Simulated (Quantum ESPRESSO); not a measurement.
# AlN (P6_3mc): thermal conductivity from displaced supercells, part 4 of 5

Aim: the lattice thermal conductivity of AlN, from forces on displaced supercells.

Quantum ESPRESSO 7.5; DFT LDA, scalar-relativistic, plane waves, GBRV ultrasoft pseudopotentials.

So far. Step 3 (Relaxation): After the last step pw.x solved the final cell once more on a basis chosen for it, which moves the energy without moving the atoms. Step 4 (Ground state at this cell): On a basis chosen for the relaxed cell the pressure is 0.069 GPa, small enough for phonons. The relaxed cell has a = 3.092, c = 4.953 Å (conventional setting).

The database entry behind the starting cell differs from later determinations by our own check (inner coordinate u about 0.002 short), so it need not match the best structure at ambient conditions.

### Step 5. Zone-centre response

In a polar crystal the Born charges and ε∞ give the long-range dipole term that a finite supercell misses. They are those of this k-mesh and were not tested on a denser one; where the gap is small they converge slowly, and the LO modes with them.

ph.in reads:

```
phonons
 &inputph
    prefix='x',
    outdir='./tmp',
    fildyn='x.dyn',
    tr2_ph=1.0d-18,
    epsil=.true.,
 /
0.000000000 0.000000000 0.000000000
```

scf.in reads:

```
 &control
    calculation='scf',
    prefix='x',
    outdir='./tmp',
    pseudo_dir='./pseudo',
    tprnfor=.true.,
    tstress=.true.,
 /
 &system
    ibrav=0,
    nat=4,
    ntyp=2,
    ecutwfc=45.0,
    ecutrho=270.0,
    occupations='fixed',
    nbnd=10,
 /
 &electrons
    conv_thr=1.0d-12,
    mixing_beta=0.7,
    electron_maxstep=100,
 /
ATOMIC_SPECIES
 Al     26.9815  Al.upf
 N      14.0070  N.upf
CELL_PARAMETERS angstrom
     3.092000000    0.000000000    0.000000000
    -1.546000000    2.678000000    0.000000000
     0.000000000    0.000000000    4.953000000
ATOMIC_POSITIONS crystal
 Al     0.333333333   0.666666667  -0.000900000
 Al     0.666666667   0.333333333   0.499100000
 N      0.333333333   0.666666667   0.380900000
 N      0.666666667   0.333333333   0.880900000
K_POINTS automatic
 9 9 6 0 0 0
```

The run is started by

```sh
OMP_NUM_THREADS=1 mpirun -n 8 ph.x -nk 8 -in ph.in > ph.out
```

Output:

```text
[banner, memory and clock lines left out]
Program PHONON v.7.5

     ./tmp/x.save/

     IMPORTANT: XC functional enforced from input :
     Exchange-correlation= PZ
                           (   1   1   0   0   0   0   0)
     Any further DFT definition will be discarded
     Please, verify this is what you really want

     G-vector sticks info

     Reading collected, re-writing distributed wavefunctions in ./tmp/

     Number and degeneracy of irreps per q-point
       N         xq(1)         xq(2)         xq(3)   N irreps
       1   0.000000000   0.000000000   0.000000000      12
     No degeneracy

     Calculation of q =    0.0000000   0.0000000   0.0000000

     phonons

     bravais-lattice index     =            0
     lattice parameter (alat)  =       5.8430  a.u.
     unit-cell volume          =     276.7674 (a.u.)^3
     number of atoms/cell      =            4
     number of atomic types    =            2
     kinetic-energy cut-off    =      45.0000  Ry
     charge density cut-off    =     270.0000  Ry
     convergence threshold     =      1.0E-18
     beta                      =       0.7000
     number of iterations used =            4
     Exchange-correlation= PZ
                           (   1   1   0   0   0   0   0)

     celldm(1)=    5.84303  celldm(2)=    0.00000  celldm(3)=    0.00000
     celldm(4)=    0.00000  celldm(5)=    0.00000  celldm(6)=    0.00000

     crystal axes: (cart. coord. in units of alat)
               a(1) = (  1.0000  0.0000  0.0000 )
               a(2) = ( -0.5000  0.8661  0.0000 )
               a(3) = (  0.0000  0.0000  1.6019 )

     reciprocal axes: (cart. coord. in units 2 pi/alat)
               b(1) = (  1.0000  0.5773 -0.0000 )
               b(2) = (  0.0000  1.1546  0.0000 )
               b(3) = (  0.0000 -0.0000  0.6243 )

     Atoms inside the unit cell:

     Cartesian axes

     site n.  atom      mass           positions (alat units)
        1  Al     26.9815   tau(    1) = (   -0.00000    0.57740   -0.00144  )
        2  Al     26.9815   tau(    2) = (    0.50000    0.28870    0.79950  )
        3  N      14.0070   tau(    3) = (   -0.00000    0.57740    0.61015  )
        4  N      14.0070   tau(    4) = (    0.50000    0.28870    1.41109  )

     Computing dynamical matrix for
                    q = (   0.0000000   0.0000000   0.0000000 )

      5 Sym.Ops. (with q -> -q+G )

     G cutoff =  233.4967  (  20749 G-vectors)     FFT grid: ( 32, 32, 50)
     G cutoff =  155.6645  (  11343 G-vectors)  smooth grid: ( 25, 25, 40)
     number of k points=   100

     PseudoPot. # 1 for Al read from file:
     ./pseudo/Al.upf
     Pseudo is Ultrasoft + core correction, Zval =  3.0
     Using radial grid of  893 points,  3 beta functions with:
                l(1) =   0
                l(2) =   1
                l(3) =   2
     Q(r) pseudized with  8 coefficients,  rinner =    0.900   0.900   0.900
                                                       0.900   0.900

     PseudoPot. # 2 for N  read from file:
     ./pseudo/N.upf
     Pseudo is Ultrasoft + core correction, Zval =  5.0
     Using radial grid of  729 points,  4 beta functions with:
                l(1) =   0
                l(2) =   0
                l(3) =   1
                l(4) =   1
     Q(r) pseudized with  8 coefficients,  rinner =    0.900   0.900   0.900

     Mode symmetry, C_2v (mm2)  point group:

     Electric field:
     Dielectric constant
     Born effective charges as d Force / d E

     Atomic displacements:
     There are   12 irreducible representations

     Representation     1      1 modes -  To be done

     Representation     2      1 modes -  To be done

     Representation     3      1 modes -  To be done

     Representation     4      1 modes -  To be done

     Representation     5      1 modes -  To be done

     Representation     6      1 modes -  To be done

     Representation     7      1 modes -  To be done

     Representation     8      1 modes -  To be done

     Representation     9      1 modes -  To be done

     Representation    10      1 modes -  To be done

     Representation    11      1 modes -  To be done

     Representation    12      1 modes -  To be done

     Alpha used in Ewald sum =   2.7000

     Electric Fields Calculation

      thresh= 1.000E-02 alpha_mix =  0.700 |ddv_scf|^2 =  6.582E-08

      thresh= 2.565E-05 alpha_mix =  0.700 |ddv_scf|^2 =  8.178E-10

      thresh= 2.860E-06 alpha_mix =  0.700 |ddv_scf|^2 =  2.822E-10

      thresh= 1.680E-06 alpha_mix =  0.700 |ddv_scf|^2 =  3.481E-11

      thresh= 5.900E-07 alpha_mix =  0.700 |ddv_scf|^2 =  1.148E-13

      thresh= 3.388E-08 alpha_mix =  0.700 |ddv_scf|^2 =  5.000E-15

      thresh= 7.071E-09 alpha_mix =  0.700 |ddv_scf|^2 =  8.458E-15

      thresh= 9.197E-09 alpha_mix =  0.700 |ddv_scf|^2 =  9.147E-18

      thresh= 3.024E-10 alpha_mix =  0.700 |ddv_scf|^2 =  1.437E-19

     End of electric fields calculation

          Dielectric constant in cartesian axis

          (       4.423174602      -0.000000000       0.000000000 )
          (      -0.000000000       4.423442705      -0.000000000 )
          (       0.000000000      -0.000000000       4.640852488 )

          Effective charges (d Force / dE) in cartesian axis without acoustic sum rule applied (asr)

           atom    1  Al    Mean Z*:        2.57748
      Ex  (        2.52426       -0.00000        0.00000 )
      Ey  (        0.00000        2.52434        0.00005 )
      Ez  (       -0.00000       -0.00001        2.68384 )
           atom    2  Al    Mean Z*:        2.57748
      Ex  (        2.52426       -0.00000        0.00000 )
      Ey  (        0.00000        2.52434       -0.00005 )
      Ez  (        0.00000        0.00001        2.68384 )
           atom    3  N     Mean Z*:       -2.57978
      Ex  (       -2.52675        0.00000       -0.00000 )
      Ey  (        0.00000       -2.52683        0.00002 )
      Ez  (       -0.00000        0.00002       -2.68575 )
           atom    4  N     Mean Z*:       -2.57978
      Ex  (       -2.52675       -0.00000        0.00000 )
      Ey  (       -0.00000       -2.52683       -0.00002 )
      Ez  (        0.00000       -0.00002       -2.68575 )

          Effective charges Sum: Mean:       -0.00459
             -0.00497       -0.00000       -0.00000
              0.00000       -0.00497        0.00000
             -0.00000        0.00000       -0.00384

          Effective charges (d Force / dE) in cartesian axis with asr applied:
           atom    1  Al    Mean Z*:        2.57863
      E*x (        2.52551       -0.00000        0.00000 )
      E*y (        0.00000        2.52558        0.00005 )
      E*z (       -0.00000       -0.00001        2.68479 )
[...]
E*y (        0.00000        2.52558       -0.00005 )
      E*z (        0.00000        0.00001        2.68479 )
           atom    3  N     Mean Z*:       -2.57863
      E*x (       -2.52551        0.00000       -0.00000 )
      E*y (        0.00000       -2.52558        0.00002 )
      E*z (       -0.00000        0.00002       -2.68479 )
           atom    4  N     Mean Z*:       -2.57863
      E*x (       -2.52551       -0.00000        0.00000 )
      E*y (       -0.00000       -2.52558       -0.00002 )
      E*z (        0.00000       -0.00002       -2.68479 )

     Representation #   1 mode #   1

     Self-consistent Calculation

      thresh= 1.000E-02 alpha_mix =  0.700 |ddv_scf|^2 =  7.894E-08

      thresh= 2.810E-05 alpha_mix =  0.700 |ddv_scf|^2 =  5.709E-09

      thresh= 7.555E-06 alpha_mix =  0.700 |ddv_scf|^2 =  2.684E-11

      thresh= 5.181E-07 alpha_mix =  0.700 |ddv_scf|^2 =  2.167E-12

      thresh= 1.472E-07 alpha_mix =  0.700 |ddv_scf|^2 =  8.080E-13

      thresh= 8.989E-08 alpha_mix =  0.700 |ddv_scf|^2 =  1.090E-15

      thresh= 3.302E-09 alpha_mix =  0.700 |ddv_scf|^2 =  5.499E-17

[...]
End of self-consistent calculation

     Convergence has been achieved

     Representation #   2 mode #   2

     Self-consistent Calculation

[...]
End of self-consistent calculation

     Convergence has been achieved

     Representation #   3 mode #   3

     Self-consistent Calculation

[...]
End of self-consistent calculation

     Convergence has been achieved

     Representation #   4 mode #   4

     Self-consistent Calculation

[...]
End of self-consistent calculation

     Convergence has been achieved

     Representation #   5 mode #   5

     Self-consistent Calculation

[...]
End of self-consistent calculation

     Convergence has been achieved

     Representation #   6 mode #   6

     Self-consistent Calculation

[...]
End of self-consistent calculation

     Convergence has been achieved

     Representation #   7 mode #   7

     Self-consistent Calculation

[...]
End of self-consistent calculation

     Convergence has been achieved

     Representation #   8 mode #   8

     Self-consistent Calculation

[...]
End of self-consistent calculation

     Convergence has been achieved

     Representation #   9 mode #   9

     Self-consistent Calculation

[...]
End of self-consistent calculation

     Convergence has been achieved

     Representation #  10 mode #  10

     Self-consistent Calculation

[...]
End of self-consistent calculation

     Convergence has been achieved

     Representation #  11 mode #  11

     Self-consistent Calculation

[...]
thresh= 3.686E-10 alpha_mix =  0.700 |ddv_scf|^2 =  1.562E-19

     End of self-consistent calculation

     Convergence has been achieved

     Representation #  12 mode #  12

     Self-consistent Calculation

      thresh= 1.000E-02 alpha_mix =  0.700 |ddv_scf|^2 =  7.653E-08

      thresh= 2.766E-05 alpha_mix =  0.700 |ddv_scf|^2 =  5.615E-09

      thresh= 7.493E-06 alpha_mix =  0.700 |ddv_scf|^2 =  8.198E-12

      thresh= 2.863E-07 alpha_mix =  0.700 |ddv_scf|^2 =  3.172E-13

      thresh= 5.632E-08 alpha_mix =  0.700 |ddv_scf|^2 =  1.696E-15

      thresh= 4.119E-09 alpha_mix =  0.700 |ddv_scf|^2 =  3.549E-17

      thresh= 5.958E-10 alpha_mix =  0.700 |ddv_scf|^2 =  6.308E-19

     End of self-consistent calculation

     Convergence has been achieved

     Number of q in the star =    1
     List of q in the star:
          1   0.000000000   0.000000000   0.000000000

          Dielectric constant in cartesian axis

          (       4.423174602      -0.000000000       0.000000000 )
          (      -0.000000000       4.423442705      -0.000000000 )
          (       0.000000000      -0.000000000       4.640852488 )

          Effective charges (d Force / dE) in cartesian axis without acoustic sum rule applied (asr)

           atom    1  Al    Mean Z*:        2.57748
      Ex  (        2.52426       -0.00000        0.00000 )
      Ey  (        0.00000        2.52434        0.00005 )
      Ez  (       -0.00000       -0.00001        2.68384 )
           atom    2  Al    Mean Z*:        2.57748
      Ex  (        2.52426       -0.00000        0.00000 )
      Ey  (        0.00000        2.52434       -0.00005 )
      Ez  (        0.00000        0.00001        2.68384 )
           atom    3  N     Mean Z*:       -2.57978
      Ex  (       -2.52675        0.00000       -0.00000 )
      Ey  (        0.00000       -2.52683        0.00002 )
      Ez  (       -0.00000        0.00002       -2.68575 )
           atom    4  N     Mean Z*:       -2.57978
      Ex  (       -2.52675       -0.00000        0.00000 )
      Ey  (       -0.00000       -2.52683       -0.00002 )
      Ez  (        0.00000       -0.00002       -2.68575 )

          Effective charges Sum: Mean:       -0.00459
             -0.00497       -0.00000       -0.00000
              0.00000       -0.00497        0.00000
             -0.00000        0.00000       -0.00384

          Effective charges (d Force / dE) in cartesian axis with asr applied:
           atom    1  Al    Mean Z*:        2.57863
      E*x (        2.52551       -0.00000        0.00000 )
      E*y (        0.00000        2.52558        0.00005 )
      E*z (       -0.00000       -0.00001        2.68479 )
           atom    2  Al    Mean Z*:        2.57863
      E*x (        2.52551       -0.00000        0.00000 )
      E*y (        0.00000        2.52558       -0.00005 )
      E*z (        0.00000        0.00001        2.68479 )
           atom    3  N     Mean Z*:       -2.57863
      E*x (       -2.52551        0.00000       -0.00000 )
      E*y (        0.00000       -2.52558        0.00002 )
      E*z (       -0.00000        0.00002       -2.68479 )
           atom    4  N     Mean Z*:       -2.57863
      E*x (       -2.52551       -0.00000        0.00000 )
      E*y (       -0.00000       -2.52558       -0.00002 )
      E*z (        0.00000       -0.00002       -2.68479 )

     Diagonalizing the dynamical matrix

     q = (    0.000000000   0.000000000   0.000000000 )

 **************************************************************************
     freq (    1) =      -0.245493 [THz] =      -8.188750 [cm-1]
     freq (    2) =      -0.245370 [THz] =      -8.184660 [cm-1]
     freq (    3) =      -0.147082 [THz] =      -4.906131 [cm-1]
     freq (    4) =       7.139093 [THz] =     238.134526 [cm-1]
     freq (    5) =       7.139526 [THz] =     238.148959 [cm-1]
     freq (    6) =      16.620555 [THz] =     554.402048 [cm-1]
     freq (    7) =      18.714142 [THz] =     624.236591 [cm-1]
     freq (    8) =      20.099444 [THz] =     670.445300 [cm-1]
     freq (    9) =      20.103789 [THz] =     670.590217 [cm-1]
     freq (   10) =      20.436752 [THz] =     681.696668 [cm-1]
     freq (   11) =      20.441014 [THz] =     681.838821 [cm-1]
     freq (   12) =      21.898538 [THz] =     730.456602 [cm-1]
 **************************************************************************

     Mode symmetry, C_2v (mm2)  point group:

     freq (   1-   1) =         -8.2  [cm-1]   --> B_1  D_3  S_3   I+R
     freq (   2-   2) =         -8.2  [cm-1]   --> B_2  D_4  S_4   I+R
     freq (   3-   3) =         -4.9  [cm-1]   --> A_1  D_1  S_1   I+R
     freq (   4-   4) =        238.1  [cm-1]   --> A_1  D_1  S_1   I+R
     freq (   5-   5) =        238.1  [cm-1]   --> A_2  D_2  S_2   R
     freq (   6-   6) =        554.4  [cm-1]   --> B_1  D_3  S_3   I+R
     freq (   7-   7) =        624.2  [cm-1]   --> A_1  D_1  S_1   I+R
     freq (   8-   8) =        670.4  [cm-1]   --> A_1  D_1  S_1   I+R
     freq (   9-   9) =        670.6  [cm-1]   --> A_2  D_2  S_2   R
     freq (  10-  10) =        681.7  [cm-1]   --> B_1  D_3  S_3   I+R
     freq (  11-  11) =        681.8  [cm-1]   --> B_2  D_4  S_4   I+R
     freq (  12-  12) =        730.5  [cm-1]   --> B_1  D_3  S_3   I+R
```

Elapsed: 72 s, on 8 MPI ranks of Arm Neoverse V2, shared host; 9.6 min of CPU time.

ε∞:

```
4.42 0.00 0.00
0.00 4.42 0.00
0.00 0.00 4.64
```

Born charge (rows field, columns displacement), before the sum rule (e), principal values of the symmetric part by kind of site:

| atom | atoms with these values | low | middle | high | mean |
| --- | --- | --- | --- | --- | --- |
| Al1 | 2 | 2.52 | 2.52 | 2.68 | 2.58 |
| N3 | 2 | -2.69 | -2.53 | -2.53 | -2.58 |

In full for N3:

```
-2.53  0.00  0.00
 0.00 -2.53  0.00
 0.00  0.00 -2.69
```

The Born charges sum to zero within 0.0050 e; the rest is removed before use. Acoustic frequencies in this log differ from zero by the error of the sum rule, which ph.x does not impose.

(Part 4 of 5 ends here.)

[Logs are printed without paths, hosts, clocks, repeated set-up lines and the standing remarks that a program may print on its own settings, such as how far it seeks lower states.]

[Hosts, paths, dates, database ids (printed as entryN), source tags and the programs' standing remarks are cut or masked in the printed files.]

[A step with changed settings may run another functional than the one named; its input shows which.]

[Of the runs on displaced cells, only some may be shown.]
